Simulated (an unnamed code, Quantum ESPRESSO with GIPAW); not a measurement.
# 29Si and 13C NMR of SiC (Moissanite 6H), calculated

Aim: the magnetic shielding of every site in SiC (Moissanite 6H).

Method: DFT, PBEsol, plane-wave PAW (pslibrary 1.0.0 recipes), scalar-relativistic, GIPAW; a patched development version of the program, in Quantum ESPRESSO with GIPAW 8.0dev (patched build).

**1. The starting structure**

It takes space group P6_3mc (No. 186, hexagonal). Conventional cell: a = 3.095 Å, b = 3.095 Å, c = 15.170 Å, α = 90.00°, β = 90.00°, γ = 120.00°. Nearest to Si lie 4 C at 1.89 to 1.90 Å. Si has 4 C at 1.90 Å nearest. Nearest to C lie 4 Si at 1.89 to 1.90 Å. Nearest to C lie 4 Si at 1.90 Å. Nearest to C lie 4 Si at 1.89 to 1.90 Å. Farther neighbours are not listed.

The cell is an entry of the Crystallography Open Database; it need not be the form that is stable at ambient conditions.

This structure had its atoms relaxed beforehand (DFT, PBEsol, plane-wave PAW (pslibrary 1.0.0 recipes), Quantum ESPRESSO with GIPAW), starting from the database entry, since shieldings follow bond lengths closely.

**2. Self-consistent run**

First the ground state. The response equations take the occupied wavefunctions as exact, so conv_thr is set much tighter than for an energy. No empty states are asked for: the response is solved without them. The mesh has a spacing of 0.24 Å⁻¹ at most. The PAW files were made with ld1.x from the pslibrary 1.0.0 recipes, with GIPAW reconstruction switched on.

Contents of scf.in:

```
&control
  calculation = 'scf'
  prefix = 'x'
  outdir = './tmp/'
  pseudo_dir = './'
/
&system
  ibrav = 0
  nat = 12
  ntyp = 2
  ecutwfc = 55
  ecutrho = 330
  nbnd = 24
/
&electrons
  conv_thr = 1.0d-10
  mixing_beta = 0.7
  electron_maxstep = 100
/
ATOMIC_SPECIES
  Si 28.085 Si.pbesol-n-kjpaw_psl.1.0.0-gipaw.UPF
  C 12.011 C.pbesol-n-kjpaw_psl.1.0.0-gipaw.UPF
CELL_PARAMETERS angstrom
  3.09500000 0.00000000 0.00000000
  -1.54750000 2.68034862 0.00000000
  0.00000000 0.00000000 15.17000000
ATOMIC_POSITIONS crystal
  Si 0.66666667 0.33333333 0.45834335
  Si 0.33333333 0.66666667 0.95834335
  Si 0.66666667 0.33333333 0.79183013
  Si 0.33333333 0.66666667 0.29183013
  Si -0.00000000 0.00000000 0.62507013
  Si 0.00000000 0.00000000 0.12507013
  C 0.66666667 0.33333333 0.33328941
  C 0.33333333 0.66666667 0.83328941
  C 0.66666667 0.33333333 0.66680236
  C 0.33333333 0.66666667 0.16680236
  C 0.00000000 0.00000000 0.49966462
  C -0.00000000 0.00000000 -0.00033538
K_POINTS automatic
  10 10 2 1 1 1
```

Run with:

```
$ mpirun -np 4 pw.x -nk 4 -in scf.in > scf.out
```

The log of the run:

```text
using ibrav=0 with symmetry is DISCOURAGED, use correct ibrav instead

     bravais-lattice index     =            0
     lattice parameter (alat)  =       5.8487  a.u.
     unit-cell volume          =     849.2472 (a.u.)^3
     number of atoms/cell      =           12
     number of atomic types    =            2
     number of electrons       =        48.00
     number of Kohn-Sham states=           24
     kinetic-energy cutoff     =      55.0000  Ry
     charge density cutoff     =     330.0000  Ry
     scf convergence threshold =      1.0E-10
     mixing beta               =       0.7000
     number of iterations used =            8  plain     mixing
     Exchange-correlation= SLA-PW-PSX-PSC
                           (   1   4  10   8   0   0   0)
[...]
Si                4.00    28.08500     Si( 1.00)
     C                 4.00    12.01100     C ( 1.00)

     12 Sym. Ops. (no inversion) found ( 6 have fractional translation)
[...]
number of k points=    30
[...]
Dense  grid:    85905 G-vectors     FFT dimensions: (  36,  36, 180)

     Smooth grid:    46713 G-vectors     FFT dimensions: (  27,  27, 144)

     Check: negative core charge=   -0.000004

     Initial potential from superposition of free atoms

     starting charge      47.9965, renormalised to      48.0000
     Starting wfcs are   48 randomized atomic wfcs

     Self-consistent Calculation

     iteration #  1     ecut=    55.00 Ry     beta= 0.70
     Davidson diagonalization with overlap
     ethr =  1.00E-02,  avg # of iterations =  2.0

     total energy              =    -381.85014467 Ry
     estimated scf accuracy    <       2.46425760 Ry

     iteration #  2     ecut=    55.00 Ry     beta= 0.70
     Davidson diagonalization with overlap
     ethr =  5.13E-03,  avg # of iterations =  3.0

     total energy              =    -382.70117326 Ry
     estimated scf accuracy    <       0.61514790 Ry

     iteration #  3     ecut=    55.00 Ry     beta= 0.70
     Davidson diagonalization with overlap
     ethr =  1.28E-03,  avg # of iterations =  2.0

     total energy              =    -382.71052484 Ry
     estimated scf accuracy    <       0.06264544 Ry

[...]
total energy              =    -382.75410524 Ry
[...]
iteration # 28     ecut=    55.00 Ry     beta= 0.70
     Davidson diagonalization with overlap
     ethr =  9.63E-13,  avg # of iterations =  1.0

     total energy              =    -382.75410524 Ry
     estimated scf accuracy    <          2.5E-10 Ry

     iteration # 29     ecut=    55.00 Ry     beta= 0.70
     Davidson diagonalization with overlap
     ethr =  5.26E-13,  avg # of iterations =  2.0

     End of self-consistent calculation
     [one-electron energies left out]

!    total energy              =    -382.75410524 Ry
     total all-electron energy =     -3929.721136 Ry
     estimated scf accuracy    <          2.8E-11 Ry

     The total energy is the sum of the following terms:
     one-electron contribution =      35.95218879 Ry
     hartree contribution      =      13.88760739 Ry
     xc contribution           =     -64.89237211 Ry
     ewald contribution        =    -124.96029928 Ry
     one-center paw contrib.   =    -242.74123004 Ry

     convergence has been achieved in  29 iterations
[...]
JOB DONE.
```

Wall time 2 min (4 MPI ranks of Arm Neoverse V1, shared host); peak memory 0.81 GiB.

It converged in 29 cycles to an estimated accuracy of 3e-11 Ry, on 30 irreducible k-points.

**3. Magnetic response**

A uniform field breaks periodicity, so gipaw.x applies it as a wave of small q and takes the limit. It solves for the first-order states, builds the induced current and gets the field at each nucleus by Biot–Savart; the PAW spheres add what the smooth waves miss near the nuclei. pawproj makes the reconstruction use the PAW data sets' own projectors.

Contents of nmr.in:

```
&inputgipaw
  job = 'nmr'
  prefix = 'x'
  tmp_dir = './tmp/'
  restart_mode = 'from_scratch'
  verbosity = 'low'
  q_gipaw = 0.01
  spline_ps = .true.
  conv_threshold = 1.0d-11
  use_nmr_macroscopic_shape = .false.
  pawproj(1) = .true.
  pawproj(2) = .true.
/
```

Run with:

```
$ mpirun -np 4 gipaw.x -in nmr.in > nmr.out
```

The log of the run:

```text
[banner, memory and clock lines left out]
[a note of our patched build left out]

     Parallelizing q-star over 1 images

     IMPORTANT: XC functional enforced from input :
     Exchange-correlation= PBESOL
                           (   1   4  10   8   0   0   0)
     Any further DFT definition will be discarded
     Please, verify this is what you really want

     Check: negative core charge=   -0.000004
[...]
WARNING: some symmetry operations do not permute x, y and z, so the susceptibility and the shape term are
     wrong: all shieldings move alike (in wurtzite BN nosym gave 13 and 6 ppm more at 3 and 6 points an axis).
     Run pw.x with nosym, and raise the mesh until the susceptibility stays

     alpha_pv=     30.5025 eV

     spline_ps is .false., expect some extrapolation errors

     q-space interpolation up to    66.00 Rydberg

     GIPAW job: nmr
     NMR macroscopic correction: no
[...]
Computing the magnetic susceptibility     isolve=0    ethr=  0.1000E-10
     Starting from scratch
     k-point #    1 of    30      pool #  1    cpu time:       1.3
[...]
End of magnetic susceptibility calculation

     f-sum rule (1st term):
           -48.3199         -0.0000         -0.0000
            -0.0000        -48.3199         -0.0000
            -0.0000         -0.0000        -48.3307

     f-sum rule (2nd term):
            -0.3305         -0.0000         -0.0000
             0.0000         -0.3305         -0.0000
             0.0000          0.0000         -0.3313

     f-sum rule (should be   -48.6615):
           -48.6503         -0.0000         -0.0000
            -0.0000        -48.6503         -0.0000
            -0.0000         -0.0000        -48.6619

[... susceptibilities left out ...]
     Contributions to the NMR chemical shifts: -------------------------------

     Macroscopic shape contribution in ppm:                    0.00
             0.0000          0.0000          0.0000
             0.0000          0.0000          0.0000
             0.0000          0.0000          0.0000

     Core contribution in ppm:

     Atom  1  Si  pos: (  0.500000  0.288675  2.246549)  core sigma:         836.91
     Atom  2  Si  pos: ( -0.000000  0.577350  4.697276)  core sigma:         836.91
     Atom  3  Si  pos: (  0.500000  0.288675  3.881119)  core sigma:         836.91
     Atom  4  Si  pos: ( -0.000000  0.577350  1.430392)  core sigma:         836.91
     Atom  5  Si  pos: (  0.000000  0.000000  3.063752)  core sigma:         836.91
     Atom  6  Si  pos: (  0.000000  0.000000  0.613025)  core sigma:         836.91
     Atom  7  C   pos: (  0.500000  0.288675  1.633603)  core sigma:         199.99
     Atom  8  C   pos: ( -0.000000  0.577350  4.084330)  core sigma:         199.99
     Atom  9  C   pos: (  0.500000  0.288675  3.268301)  core sigma:         199.99
     Atom 10  C   pos: ( -0.000000  0.577350  0.817574)  core sigma:         199.99
     Atom 11  C   pos: (  0.000000  0.000000  2.449083)  core sigma:         199.99
     Atom 12  C   pos: ( -0.000000  0.000000 -0.001644)  core sigma:         199.99

     Bare contribution in ppm:

     Atom  1  Si  pos: (  0.500000  0.288675  2.246549)  bare sigma:         -27.91
[...]
Atom  2  Si  pos: ( -0.000000  0.577350  4.697276)  bare sigma:         -27.91
[...]
Atom  3  Si  pos: (  0.500000  0.288675  3.881119)  bare sigma:         -30.52
[...]
Atom  4  Si  pos: ( -0.000000  0.577350  1.430392)  bare sigma:         -30.52
[...]
Atom  5  Si  pos: (  0.000000  0.000000  3.063752)  bare sigma:         -28.67
[...]
Atom  6  Si  pos: (  0.000000  0.000000  0.613025)  bare sigma:         -28.67
[...]
Atom  7  C   pos: (  0.500000  0.288675  1.633603)  bare sigma:          -4.32
[...]
Atom  8  C   pos: ( -0.000000  0.577350  4.084330)  bare sigma:          -4.32
[...]
Atom  9  C   pos: (  0.500000  0.288675  3.268301)  bare sigma:          -1.07
[...]
Atom 10  C   pos: ( -0.000000  0.577350  0.817574)  bare sigma:          -1.07
[...]
Atom 11  C   pos: (  0.000000  0.000000  2.449083)  bare sigma:          -6.09
[...]
Atom 12  C   pos: ( -0.000000  0.000000 -0.001644)  bare sigma:          -6.09
[...]
Diamagnetic contribution in ppm:

     Atom  1  Si  pos: (  0.500000  0.288675  2.246549)  dia sigma:           1.82
[...]
Atom  2  Si  pos: ( -0.000000  0.577350  4.697276)  dia sigma:           1.82
[...]
Atom  3  Si  pos: (  0.500000  0.288675  3.881119)  dia sigma:           1.83
[...]
Atom  4  Si  pos: ( -0.000000  0.577350  1.430392)  dia sigma:           1.83
[...]
Atom  5  Si  pos: (  0.000000  0.000000  3.063752)  dia sigma:           1.82
[...]
Atom  6  Si  pos: (  0.000000  0.000000  0.613025)  dia sigma:           1.82
[...]
Atom  7  C   pos: (  0.500000  0.288675  1.633603)  dia sigma:           4.63
[...]
Atom  5  Si  pos: (  0.000000  0.000000  3.063752)  para sigma:        -472.89
[...]
Atom  6  Si  pos: (  0.000000  0.000000  0.613025)  para sigma:        -472.89
[...]
Atom  7  C   pos: (  0.500000  0.288675  1.633603)  para sigma:         -35.66
[...]
Atom  8  C   pos: ( -0.000000  0.577350  4.084330)  para sigma:         -35.66
[...]
Atom  9  C   pos: (  0.500000  0.288675  3.268301)  para sigma:         -33.12
[...]
Atom 10  C   pos: ( -0.000000  0.577350  0.817574)  para sigma:         -33.12
[...]
Atom 11  C   pos: (  0.000000  0.000000  2.449083)  para sigma:         -38.47
[...]
Atom 12  C   pos: ( -0.000000  0.000000 -0.001644)  para sigma:         -38.47
[...]
Paramagnetic US occ-occ contribution in ppm:

     Atom  1  Si  pos: (  0.500000  0.288675  2.246549)  para_oo sigma:          -1.07
[...]
Atom  2  Si  pos: ( -0.000000  0.577350  4.697276)  para_oo sigma:          -1.07
[...]
Atom  3  Si  pos: (  0.500000  0.288675  3.881119)  para_oo sigma:          -1.02
[...]
Atom  4  Si  pos: ( -0.000000  0.577350  1.430392)  para_oo sigma:          -1.02
[...]
Atom  5  Si  pos: (  0.000000  0.000000  3.063752)  para_oo sigma:          -1.00
[...]
Atom  6  Si  pos: (  0.000000  0.000000  0.613025)  para_oo sigma:          -1.00
[...]
Atom  7  C   pos: (  0.500000  0.288675  1.633603)  para_oo sigma:          -0.33
[...]
Atom  8  C   pos: ( -0.000000  0.577350  4.084330)  para_oo sigma:          -0.33
[...]
Atom  9  C   pos: (  0.500000  0.288675  3.268301)  para_oo sigma:          -0.34
[...]
Atom 10  C   pos: ( -0.000000  0.577350  0.817574)  para_oo sigma:          -0.34
[...]
Atom 11  C   pos: (  0.000000  0.000000  2.449083)  para_oo sigma:          -0.32
[...]
Atom 12  C   pos: ( -0.000000  0.000000 -0.001644)  para_oo sigma:          -0.32
[...]
Paramagnetic US L_R Q_R contribution in ppm:

     Atom  1  Si  pos: (  0.500000  0.288675  2.246549)  para_lq sigma:          17.26
[...]
Atom  2  Si  pos: ( -0.000000  0.577350  4.697276)  para_lq sigma:          17.26
[...]
Atom  3  Si  pos: (  0.500000  0.288675  3.881119)  para_lq sigma:          17.27
[...]
Atom  4  Si  pos: ( -0.000000  0.577350  1.430392)  para_lq sigma:          17.27
[...]
Atom  5  Si  pos: (  0.000000  0.000000  3.063752)  para_lq sigma:          17.36
[...]
Atom  6  Si  pos: (  0.000000  0.000000  0.613025)  para_lq sigma:          17.36
[...]
Atom  7  C   pos: (  0.500000  0.288675  1.633603)  para_lq sigma:         -24.74
[...]
Atom  8  C   pos: ( -0.000000  0.577350  4.084330)  para_lq sigma:         -24.74
[...]
Atom  9  C   pos: (  0.500000  0.288675  3.268301)  para_lq sigma:         -24.73
[...]
Atom 10  C   pos: ( -0.000000  0.577350  0.817574)  para_lq sigma:         -24.73
[...]
Atom 11  C   pos: (  0.000000  0.000000  2.449083)  para_lq sigma:         -24.71
[...]
Atom 12  C   pos: ( -0.000000  0.000000 -0.001644)  para_lq sigma:         -24.71
[...]
Total NMR chemical shifts in ppm: ---------------------------------------
     (adopting the Simpson convention for anisotropy and asymmetry)-----------

     Atom  1  Si  pos: (  0.500000  0.288675  2.246549)  Total sigma:         360.19
           358.6517         -0.0000          0.0000
            -0.0000        358.6517         -0.0000
             0.0000         -0.0000        363.2730

     Si      1    anisotropy:      4.62    eta:    0.0000
[...]
Atom  2  Si  pos: ( -0.000000  0.577350  4.697276)  Total sigma:         360.19
[... its tensor is left out ...]
     Atom  3  Si  pos: (  0.500000  0.288675  3.881119)  Total sigma:         347.66
           346.3168          0.0000          0.0000
             0.0000        346.3168         -0.0000
             0.0000         -0.0000        350.3507

     Si      3    anisotropy:      4.03    eta:    0.0000
[...]
Atom  4  Si  pos: ( -0.000000  0.577350  1.430392)  Total sigma:         347.66
[... its tensor is left out ...]
     Atom  5  Si  pos: (  0.000000  0.000000  3.063752)  Total sigma:         353.54
           357.6203          0.0000          0.0000
            -0.0000        357.6203         -0.0000
             0.0000         -0.0000        345.3648

     Si      5    anisotropy:    -12.26    eta:    0.0000
[...]
Atom  6  Si  pos: (  0.000000  0.000000  0.613025)  Total sigma:         353.54
[... its tensor is left out ...]
     Atom  7  C   pos: (  0.500000  0.288675  1.633603)  Total sigma:         139.57
           141.0611         -0.0000         -0.0000
            -0.0000        141.0611          0.0000
            -0.0000          0.0000        136.5902

     C       7    anisotropy:     -4.47    eta:    0.0000
[...]
Atom  8  C   pos: ( -0.000000  0.577350  4.084330)  Total sigma:         139.57
[... its tensor is left out ...]
     Atom  9  C   pos: (  0.500000  0.288675  3.268301)  Total sigma:         145.37
           149.1216          0.0000          0.0000
             0.0000        149.1216         -0.0000
            -0.0000          0.0000        137.8581

     C       9    anisotropy:    -11.26    eta:    0.0000
[...]
Atom 10  C   pos: ( -0.000000  0.577350  0.817574)  Total sigma:         145.37
[... its tensor is left out ...]
     Atom 11  C   pos: (  0.000000  0.000000  2.449083)  Total sigma:         135.03
           130.4556         -0.0000          0.0000
            -0.0000        130.4556         -0.0000
             0.0000         -0.0000        144.1704

     C      11    anisotropy:     13.71    eta:    0.0000
[...]
Atom 12  C   pos: ( -0.000000  0.000000 -0.001644)  Total sigma:         135.03
[... its tensor is left out ...]
```

It took 13 min on 4 MPI ranks; peak memory 0.45 GiB.

(Part 1 of 2 ends here.)

[Banner, clock, file and message-heading lines were taken out of the pw.x and gipaw.x logs.]

[Logs are printed without paths, hosts, clocks, repeated set-up lines and the standing remarks that a program may print on its own settings, such as how far it seeks lower states.]

[Hosts, paths, dates, database ids (printed as entryN), source tags and the programs' standing remarks are cut or masked in the printed files.]

[Where no reference line passes its bar on scatter, no shift is given, so a measured shift of this compound may stand uncompared.]
